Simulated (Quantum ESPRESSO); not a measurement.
# Bands by layer and vacuum level of the (311) face of fcc Al (9-atom slab)

Aim: the bands that angle-resolved photoemission would see on the (311) face of fcc Al (9-atom slab), and the vacuum level.

Method: DFT, PBEsol, plane waves, ultrasoft GBRV pseudopotentials, scalar-relativistic, in Quantum ESPRESSO 7.5.

This is a report of a sequence of runs, with most program output left out.

## Step 1: Starting point

It takes space group Fm-3m (No. 225, cubic). The conventional cell has a = 4.050 Å, b = 4.050 Å, c = 4.050 Å, α = 90.00°, β = 90.00°, γ = 90.00°. Nearest to Al lie 12 Al at 2.86 Å.

Structure file:

```cif
data_structure
_symmetry_space_group_name_H-M 'Fm-3m'
_symmetry_Int_Tables_number 225
_cell_length_a 4.0496
_cell_length_b 4.0496
_cell_length_c 4.0496
_cell_angle_alpha 90.000
_cell_angle_beta 90.000
_cell_angle_gamma 90.000
_cell_volume 66.41
loop_
_atom_site_label
_atom_site_type_symbol
_atom_site_symmetry_multiplicity
_atom_site_Wyckoff_symbol
_atom_site_fract_x
_atom_site_fract_y
_atom_site_fract_z
_atom_site_occupancy
Al1 Al 4 a 0.00000 0.00000 0.00000 1
```

## Step 2: Projected DOS and spectra

projwfc.x splits the states by atom and shell, which the spectra need, since each shell has its own cross section.

projwfc.in reads:

```
&projwfc
  prefix = 'pes'
  outdir = './tmp'
  filpdos = 'pes'
  ngauss = 0
  degauss = 0.00735
  DeltaE = 0.05
  Emin = -22.17
  Emax = 19.83
/
```

On the command line:

```
> OMP_NUM_THREADS=1 mpirun -n 8 projwfc.x -nk 8 -in projwfc.in > projwfc.out
```

Elapsed: 0.84 s, on 8 MPI ranks of Arm Neoverse V2, shared host; 5.9 s of CPU time.

Numbers from this step:

```yaml
zero_of_energy: Fermi level
share_of_occupied_states_in_no_projected_shell: 0.0149 of the occupied states in the window
dos_at_the_fermi_level: 0.454 states/eV/cell
```

This run's widths, added to any smearing of the DOS itself: Gaussian 0.2 eV, Lorentzian 0.1 eV plus 0.08 an eV of depth. The intensity by binding energy, zero at the Fermi level; values in % of the maximum within 13 eV:

| binding energy (eV) | 21.2 eV | 60 eV | 1486.7 eV | 5414.7 eV | 8047.8 eV |
| --- | --- | --- | --- | --- | --- |
| -1.0 | 2.74 | 2.74 | 2.76 | 2.77 | 2.77 |
| -0.5 | 4.95 | 4.93 | 5.05 | 5.08 | 5.09 |
| 0.0 | 47.8 | 46.9 | 51.7 | 53.3 | 53.6 |
| 0.5 | 85.2 | 84.9 | 86.6 | 87.1 | 87.2 |
| 1.0 | 97.8 | 97.8 | 97.7 | 97.6 | 97.6 |
| 1.5 | 80.5 | 81.0 | 78.0 | 76.9 | 76.7 |
| 2.0 | 87.1 | 88.1 | 82.8 | 81.0 | 80.7 |
| 2.5 | 89.9 | 91.3 | 83.6 | 81.0 | 80.5 |
| 3.0 | 84.5 | 85.1 | 81.8 | 80.7 | 80.4 |
| 3.5 | 84.8 | 85.3 | 82.3 | 81.2 | 81.0 |
| 4.0 | 76.2 | 76.4 | 75.0 | 74.5 | 74.4 |
| 4.5 | 77.7 | 78.2 | 75.1 | 74.0 | 73.8 |
| 5.0 | 70.0 | 70.2 | 69.1 | 68.7 | 68.7 |
| 5.5 | 69.8 | 69.8 | 70.1 | 70.1 | 70.1 |
| 6.0 | 63.7 | 63.5 | 64.7 | 65.0 | 65.0 |
| 6.5 | 62.1 | 61.8 | 63.4 | 63.9 | 64.0 |
| 7.0 | 56.6 | 56.2 | 58.3 | 59.0 | 59.1 |
| 7.5 | 53.6 | 53.2 | 55.8 | 56.7 | 56.8 |
| 8.0 | 49.3 | 48.7 | 52.2 | 53.3 | 53.5 |
| 8.5 | 44.8 | 44.0 | 48.4 | 49.8 | 50.1 |
| 9.0 | 40.3 | 39.3 | 44.9 | 46.8 | 47.1 |
| 9.5 | 35.3 | 34.0 | 41.0 | 43.3 | 43.7 |
| 10.0 | 29.5 | 28.1 | 36.2 | 39.0 | 39.4 |
| 10.5 | 22.6 | 21.1 | 29.5 | 32.4 | 32.8 |
| 11.0 | 14.2 | 13.1 | 19.4 | 21.5 | 21.8 |

The spectra weight each projected shell by its atomic cross section (Dirac–Hartree–Slater) and angular factor, for unpolarised light with the analyser at 45° from the beam. Broadening, on top of any smearing of the DOS itself: a Gaussian of 0.2 eV and a Lorentzian of 0.1 eV plus 0.08 times the binding energy (full widths), Fermi edge at 300 K. Curves are cut 10 eV under the photon energy, above any shell that the free atom's threshold puts out of reach, or at the lower edge of the window: 11.2 eV at 21.2 eV, 11.5 eV at 60 eV, 11.5 eV at 1486.7 eV, 11.5 eV at 5414.7 eV and 11.5 eV at 8047.8 eV. Dipole terms alone, which is rough above 3 keV; no background, satellites or final-state effects.

Share of each shell in the spectrum's area (%), by photon energy:

```csv
shell,21.2 eV,60 eV,1486.7 eV,5414.7 eV,8047.8 eV
Al 3s,42.5,34.7,77.5,91.4,93.9
Al 3p,57.5,65.3,22.5,8.6,6.1
```

At the Fermi level the DOS is 0.45 states/eV a cell, and on the broadened curves Al 3p holds 59 % of the total there.

## Step 3: Relaxing the atoms

System of this step: Al. The cell holds 9 atoms: 9 Al. Cell: a = 2.864 Å, b = 6.403 Å, c = 25.768 Å, α = 90.0°, β = 90.0°, γ = 132.1°. It derives from Al. How the cell was made: stoichiometric; both faces alike. Regions: L1, 1 atom (1 Al); L2, 1 atom (1 Al); L3, 1 atom (1 Al); mid, 3 atoms (3 Al); rest, 3 atoms (3 Al). Vacuum lies along c.

Levels and vacuum steps follow bond lengths, so the atoms are relaxed first. 3 atoms are held to stand for the bulk.

relax.in reads:

```
&control
  calculation = 'relax'
  prefix = 'pes'
  outdir = './tmp'
  pseudo_dir = './pp'
  tprnfor = .true.
  nstep = 45
  forc_conv_thr = 0.00117
/
&system
  ibrav = 0
  nat = 9
  ntyp = 1
  ecutwfc = 40.0
  ecutrho = 200.0
  occupations = 'smearing'
  nbnd = 23
  smearing = 'fd'
  degauss = 0.00367
/
&electrons
  conv_thr = 9e-09
  mixing_beta = 0.3
  electron_maxstep = 120
  mixing_mode = 'local-TF'
/
&ions
/
ATOMIC_SPECIES
Al 26.9815 al_pbesol_v1.uspp.F.UPF
CELL_PARAMETERS angstrom
 2.863506692 0.000000000 0.000000000
 -4.295260038 4.748588641 0.000000000
 0.000000000 0.000000000 25.768026849
ATOMIC_POSITIONS crystal
Al 0.636363636 0.757575758 0.689537734
Al 0.454545455 0.303030303 0.642153301
Al 0.272727273 0.848484848 0.594768867
Al 0.090909091 0.393939394 0.547384434 0 0 0
Al 0.909090909 0.939393939 0.500000000 0 0 0
Al 0.727272727 0.484848485 0.452615566 0 0 0
Al 0.545454545 0.030303030 0.405231133
Al 0.363636364 0.575757576 0.357846699
Al 0.181818182 0.121212121 0.310462266
K_POINTS automatic
14 14 1 0 0 0
```

On the command line:

```
> OMP_NUM_THREADS=1 mpirun -n 8 pw.x -nk 8 -in relax.in > relax.out
```

Elapsed: 6.6 min, on 8 MPI ranks; 53 min of CPU time.

The steps of the relaxation:

```
step  energy less that of the first step (eV)  largest force (eV/Å)
   1                                   0.0000                0.1831
   2                                  -0.0026                0.1688
   3                                  -0.0052                0.1534
   4                                  -0.0088                0.1312
   5                                  -0.0133                0.1020
   6                                  -0.0182                0.0754
   7                                  -0.0213                0.0597
   8                                  -0.0216                0.0621
   9                                  -0.0220                0.0634
  10                                  -0.0224                0.0633
```

The atoms that moved most (Å):

```csv
atom,dx,dy,dz,length
Al9,0.000,-0.003,0.063,0.063
Al1,0.000,0.003,-0.063,0.063
Al2,0.000,-0.001,0.062,0.062
Al8,0.000,0.001,-0.062,0.062
Al3,0.000,-0.002,-0.033,0.033
Al7,0.000,0.002,0.033,0.033
```

Numbers from this step:

| Quantity | Value |
| --- | --- |
| free energy | -814.1072 eV |
| Fermi energy | 0.8552 eV |

The relaxation ends 2.5 meV an atom lower, with a reported largest force of 0.063 eV/Å.

## Step 4: Self-consistent run

The self-consistent run comes first.

scf.in reads:

```
&control
  calculation = 'scf'
  prefix = 'pes'
  outdir = './tmp'
  pseudo_dir = './pp'
  tprnfor = .true.
/
&system
  ibrav = 0
  nat = 9
  ntyp = 1
  ecutwfc = 40.0
  ecutrho = 200.0
  occupations = 'smearing'
  nbnd = 23
  smearing = 'fd'
  degauss = 0.00367
/
&electrons
  conv_thr = 9e-09
  mixing_beta = 0.3
  electron_maxstep = 120
  mixing_mode = 'local-TF'
/
ATOMIC_SPECIES
Al 26.9815 al_pbesol_v1.uspp.F.UPF
CELL_PARAMETERS angstrom
 2.863506460 0.000000000 0.000000000
 -4.295259700 4.748587130 0.000000000
 0.000000000 0.000000000 25.768024610
ATOMIC_POSITIONS crystal
Al 0.637243520 0.758162350 0.687110760
Al 0.454201050 0.302800700 0.644564870
Al 0.272228070 0.848152050 0.593479260
Al 0.090909090 0.393939390 0.547384430
Al 0.909090910 0.939393940 0.500000000
Al 0.727272730 0.484848480 0.452615570
Al 0.545948820 0.030632550 0.406520710
Al 0.363981570 0.575987710 0.355435160
Al 0.180941950 0.120627960 0.312889340
K_POINTS automatic
18 18 1 0 0 0
```

On the command line:

```
> OMP_NUM_THREADS=1 mpirun -n 8 pw.x -nk 8 -in scf.in > scf.out
```

Elapsed: 1.8 min, on 8 MPI ranks; 14 min of CPU time.

Numbers from this step:

```yaml
free_energy: -814.1260 eV
fermi_energy: 0.8440 eV
```

## Step 5: Planar potential and vacuum level

pp.x writes the bare plus Hartree potential and average.x takes its planar mean, whose flat part in the vacuum is the vacuum level.

pp.in reads:

```
&inputpp
  prefix = 'pes'
  outdir = './tmp'
  filplot = 'v.dat'
  plot_num = 11
/
```

average.in reads:

```
1
v.dat
1.0
400
3
3.779
```

On the command line:

```
> OMP_NUM_THREADS=1 pp.x -in pp.in > pp.out
> OMP_NUM_THREADS=1 average.x < average.in > average.out
```

It took 1.6 s on 1 MPI rank.

Numbers from this step:

```yaml
work_function_upper_face: 4.364 eV
work_function_lower_face: 4.364 eV
```

The planar mean, electrostatic potential oscillates, so the rows of the table below give means over windows of 1.22 Å about each position, cut where the curve ends. Its maxima inside the range that stand out by 2 % of the span (Å: eV): 9.8: -5.02, 11.1: -6.20, 12.3: -5.91, 13.5: -5.91, 14.7: -6.20, 16.0: -5.02. Its minima: 9.1: -7.43, 10.5: -7.12, 11.7: -7.30, 12.9: -7.22, 14.1: -7.30, 15.3: -7.12, 16.7: -7.43.

From the Fermi level. The planar mean, electrostatic potential by z; means over each step:

```
z (Å)  planar mean, electrostatic potential (eV)
 0.61                                       4.36
 1.83                                       4.36
 3.05                                       4.36
 4.27                                       4.36
 5.49                                       4.29
 6.71                                       2.94
 7.93                                      -4.95
 9.15                                      -6.71
10.37                                      -6.27
11.59                                      -6.67
12.81                                      -6.55
14.03                                      -6.64
15.25                                      -6.41
16.47                                      -6.48
17.69                                      -5.73
18.91                                       2.37
20.13                                       4.26
21.35                                       4.36
22.57                                       4.36
23.79                                       4.36
25.01                                       4.36
```

## Step 6: Projected DOS and spectra

projwfc.in reads:

```
&projwfc
  prefix = 'pes'
  outdir = './tmp'
  filpdos = 'pes'
  ngauss = 0
  degauss = 0.01102
  DeltaE = 0.05
  Emin = -29.16
  Emax = 12.84
/
```

On the command line:

```
> OMP_NUM_THREADS=1 mpirun -n 8 projwfc.x -in projwfc.in > projwfc.out
```

The job ended after 2 s (8 MPI ranks).

This step gave:

```yaml
share_of_occupied_states_in_no_projected_shell: 0.0151 of the occupied states in the window
dos_at_the_fermi_level: 3.861 states/eV/cell
```

The DOS has structure finer than the step of the table below, so its rows give means over 0.5 eV, whole bins alone (the curve runs from -11.2 to 1.88 eV). Peaks (eV: height): total -6.42: 2.63, -0.52: 4.43, 0.58: 4.38, 1.08: 4.39; Al 3p -0.12: 3.06, 0.58: 2.96; Al 3s -6.42: 0.946, -4.52: 1.21, -2.12: 1.09, -0.52: 1.30, 0.58: 1.18, 1.08: 1.21, 1.58: 1.33.

DOS against E, zero at the Fermi level; means over each step; values in states/eV/cell:

```
E (eV)  total  Al 3p  Al 3s
 -10.5  0.543  0.171  0.369
 -10.0  0.821  0.374  0.442
  -9.5   1.17  0.610  0.554
  -9.0   1.20  0.693  0.497
  -8.5   1.65  0.976  0.666
  -8.0   1.85   1.14  0.698
  -7.5   1.63   1.04  0.580
  -7.0   2.15   1.36  0.775
  -6.5   2.48   1.57  0.892
  -6.0   2.21   1.43  0.762
  -5.5   2.41   1.56  0.835
  -5.0   2.70   1.72  0.964
  -4.5   3.04   1.90   1.11
  -4.0   2.82   1.86  0.933
  -3.5   2.99   2.04  0.915
  -3.0   3.40   2.34   1.01
  -2.5   3.65   2.53   1.06
  -2.0   3.52   2.50  0.960
  -1.5   3.61   2.59  0.945
  -1.0   3.65   2.52   1.03
  -0.5   4.29   2.92   1.22
   0.0   3.84   2.68  0.999
   0.5   4.01   2.74   1.07
   1.0   4.02   2.64   1.11
   1.5   4.57   3.01   1.21
```

This run's widths, added to any smearing of the DOS itself: Gaussian 0.15 eV, Lorentzian 0.2 eV plus 0.08 an eV of depth. Intensity against binding energy, zero at the Fermi level; values in % of the maximum within 13 eV:

```
binding energy (eV)  21.2 eV  100 eV  1486.7 eV  2150 eV  9251.7 eV
               -1.0     4.17    4.12       4.21     4.22       4.23
               -0.5     8.12    8.09       8.10     8.10       8.09
                0.0     54.0    54.3       52.5     52.2       51.7
                0.5     99.5    99.5       99.5     99.4       99.4
                1.0     89.5    89.5       88.9     88.8       88.5
                1.5     87.4    88.0       84.8     84.3       83.3
                2.0     86.2    86.1       84.8     84.6       84.0
                2.5     87.8    87.1       88.1     88.1       88.2
                3.0     82.9    81.3       84.5     84.7       85.1
                3.5     75.8    73.8       78.4     78.8       79.7
                4.0     73.2    70.3       77.8     78.5       80.1
                4.5     75.0    71.3       81.8     82.9       85.3
                5.0     69.1    65.5       75.4     76.4       78.6
                5.5     62.6    59.2       67.9     68.8       70.7
                6.0     58.8    55.5       63.9     64.8       66.6
                6.5     58.4    55.0       64.1     65.0       67.0
                7.0     52.8    49.5       58.3     59.1       61.1
                7.5     46.3    43.2       51.4     52.2       54.0
                8.0     44.1    40.8       49.8     50.7       52.8
                8.5     39.9    36.4       45.9     46.9       49.1
                9.0     33.7    30.3       39.8     40.8       43.0
                9.5     29.1    25.6       35.5     36.6       39.0
               10.0     22.9    19.7       29.1     30.1       32.4
               10.5     16.1    13.5       21.1     22.0       23.8
               11.0     9.30    7.81       12.3     12.8       13.8
```

Maxima picked by a test of local sharpness, so broad peaks and shoulders can be missing; peaks within 0.45 eV of a curve's cut are left out. Valence peaks, by row:

| photon energy (eV) | binding energy (eV) | height (% of the maximum within 13 eV) | main shell | its share (%) |
| --- | --- | --- | --- | --- |
| 21.2 | 4.39 | 75.3 | Al 3s | 54.92 |
| 21.2 | 2.24 | 88.24 | Al 3p | 52.34 |
| 21.2 | 1.49 | 87.43 | Al 3p | 54.46 |
| 21.2 | 0.54 | 100 | Al 3p | 52.14 |
| 100 | 4.39 | 71.63 | Al 3p | 57.14 |
| 100 | 2.24 | 87.91 | Al 3p | 64.32 |
| 100 | 1.49 | 88.12 | Al 3p | 66.47 |
| 100 | 0.54 | 100 | Al 3p | 64.76 |
| 1487 | 6.34 | 64.5 | Al 3s | 83.03 |
| 1487 | 4.44 | 81.94 | Al 3s | 82.87 |
| 1487 | 2.44 | 88.11 | Al 3s | 78.68 |
| 1487 | 0.54 | 100 | Al 3s | 78.55 |
| 2150 | 6.34 | 65.39 | Al 3s | 87.31 |
| 2150 | 4.44 | 83.02 | Al 3s | 87.19 |
| 2150 | 2.49 | 88.13 | Al 3s | 83.89 |
| 2150 | 0.54 | 100 | Al 3s | 83.76 |
| 9252 | 6.39 | 67.36 | Al 3s | 96.45 |
| 9252 | 4.49 | 85.43 | Al 3s | 96.42 |
| 9252 | 2.49 | 88.18 | Al 3s | 95.35 |
| 9252 | 0.54 | 100 | Al 3s | 95.32 |

Shapes are the site's partial DOS without matrix elements, which overweights lines from ligand s bands. Intensity against emission energy less the core level's binding energy, zero at the Fermi level; read off at these points; values in % of the unpolarised maximum:

```
emission energy less the core level's binding energy (eV)  Al K-beta  Al K-beta, E along x  Al K-beta, E along y  Al K-beta, E along z  Al L2,3
                                                    -11.0       6.07                  6.22                  6.17                  5.82     13.0
                                                    -10.0       16.5                  17.0                  16.9                  15.7     34.0
                                                     -9.0       28.6                  29.6                  29.3                  26.9     45.6
                                                     -8.0       40.0                  41.8                  41.0                  37.2     54.7
                                                     -7.0       50.2                  52.5                  51.3                  46.8     63.6
                                                     -6.0       58.3                  62.6                  60.1                  52.1     70.0
                                                     -5.0       67.1                  72.2                  69.6                  59.5     82.3
                                                     -4.0       75.7                  83.4                  78.4                  65.3     84.3
                                                     -3.0       89.4                  94.1                  91.3                  82.7     88.3
                                                     -2.0       97.5                  98.7                  96.2                  97.6     87.5
                                                     -1.3       99.2                  92.3                  97.0                   108     88.7
                                                     -1.0       99.9                  88.8                  95.7                   114     94.6
                                                     -0.7       98.6                  85.0                  91.3                   117     99.8
                                                      0.0       60.4                  50.6                  53.7                  70.3     54.3
                                                      1.0       9.32                  8.29                  8.60                  10.2     1.91
```

Sums over each group's atoms; left-over states aren't shared out by site. Site centres, by row:

```csv
group,element,shell,occupied states,centre of occupied part (eV),centre up to the window's top (eV)
layer 1,Al,3s,1.129,-4.148,-3.343
layer 1,Al,3p,1.816,-3.051,-1.715
layer 2,Al,3s,0.9813,-4.688,-3.477
layer 2,Al,3p,1.98,-3.776,-2.646
layer 3,Al,3s,0.9418,-4.81,-3.592
layer 3,Al,3p,2.011,-4.293,-3.197
middle,Al,3s,2.815,-4.79,-3.523
middle,Al,3p,6.044,-4.235,-3.138
other layers,Al,3s,3.052,-4.526,-3.466
other layers,Al,3p,5.807,-3.728,-2.505
```

The spectra weight each projected shell by its atomic cross section (Dirac–Hartree–Slater) and angular factor, for linear light with the analyser at 54.7° from the polarisation. Broadening, on top of any smearing of the DOS itself: a Gaussian of 0.15 eV and a Lorentzian of 0.2 eV plus 0.08 times the binding energy (full widths), Fermi edge at 300 K. Each atom is damped by exp[−depth/(λ cos θ)], θ = 0° from the normal, λ from the universal curve. Curves are cut 10 eV under the photon energy, above any shell that the free atom's threshold puts out of reach, or at the lower edge of the window: 11.2 eV at 21.2 eV, 11.2 eV at 100 eV, 11.2 eV at 1486.7 eV, 11.2 eV at 2150 eV and 11.2 eV at 9251.7 eV. Dipole terms alone, which is rough above 3 keV; no background, satellites or final-state effects.

How the area divides among the shells (%):

| shell | 21.2 eV | 100 eV | 1486.7 eV | 2150 eV | 9251.7 eV |
| --- | --- | --- | --- | --- | --- |
| Al 3s | 52.5 | 40.2 | 81.4 | 86.1 | 96.1 |
| Al 3p | 47.5 | 59.8 | 18.6 | 13.9 | 3.9 |

Cross sections used, in Mb an electron:

| shell | 21.2 eV | 100 eV | 1486.7 eV | 2150 eV | 9251.7 eV |
| --- | --- | --- | --- | --- | --- |
| Al 3s | 0.15 | 0.053 | 3.5e-4 | 1.4e-4 | 2.9e-6 |
| Al 3p | 0.070 | 0.040 | 4.0e-5 | 1.2e-5 | 5.9e-8 |

At the Fermi level the DOS is 3.86 states/eV a cell, and on the broadened curves Al 3p holds 70 % of the total there.

[end of part 1 of 3]

[Logs are printed without paths, hosts, clocks, repeated set-up lines and the standing remarks that a program may print on its own settings, such as how far it seeks lower states.]

[Hosts, paths, dates, database ids (printed as entryN), source tags and the programs' standing remarks are cut or masked in the printed files.]

[Maps of the electrostatic potential energy from the unnamed code leave out the sawtooth potential of an applied field or a dipole correction, so their vacuum need not be flat; work functions include it.]
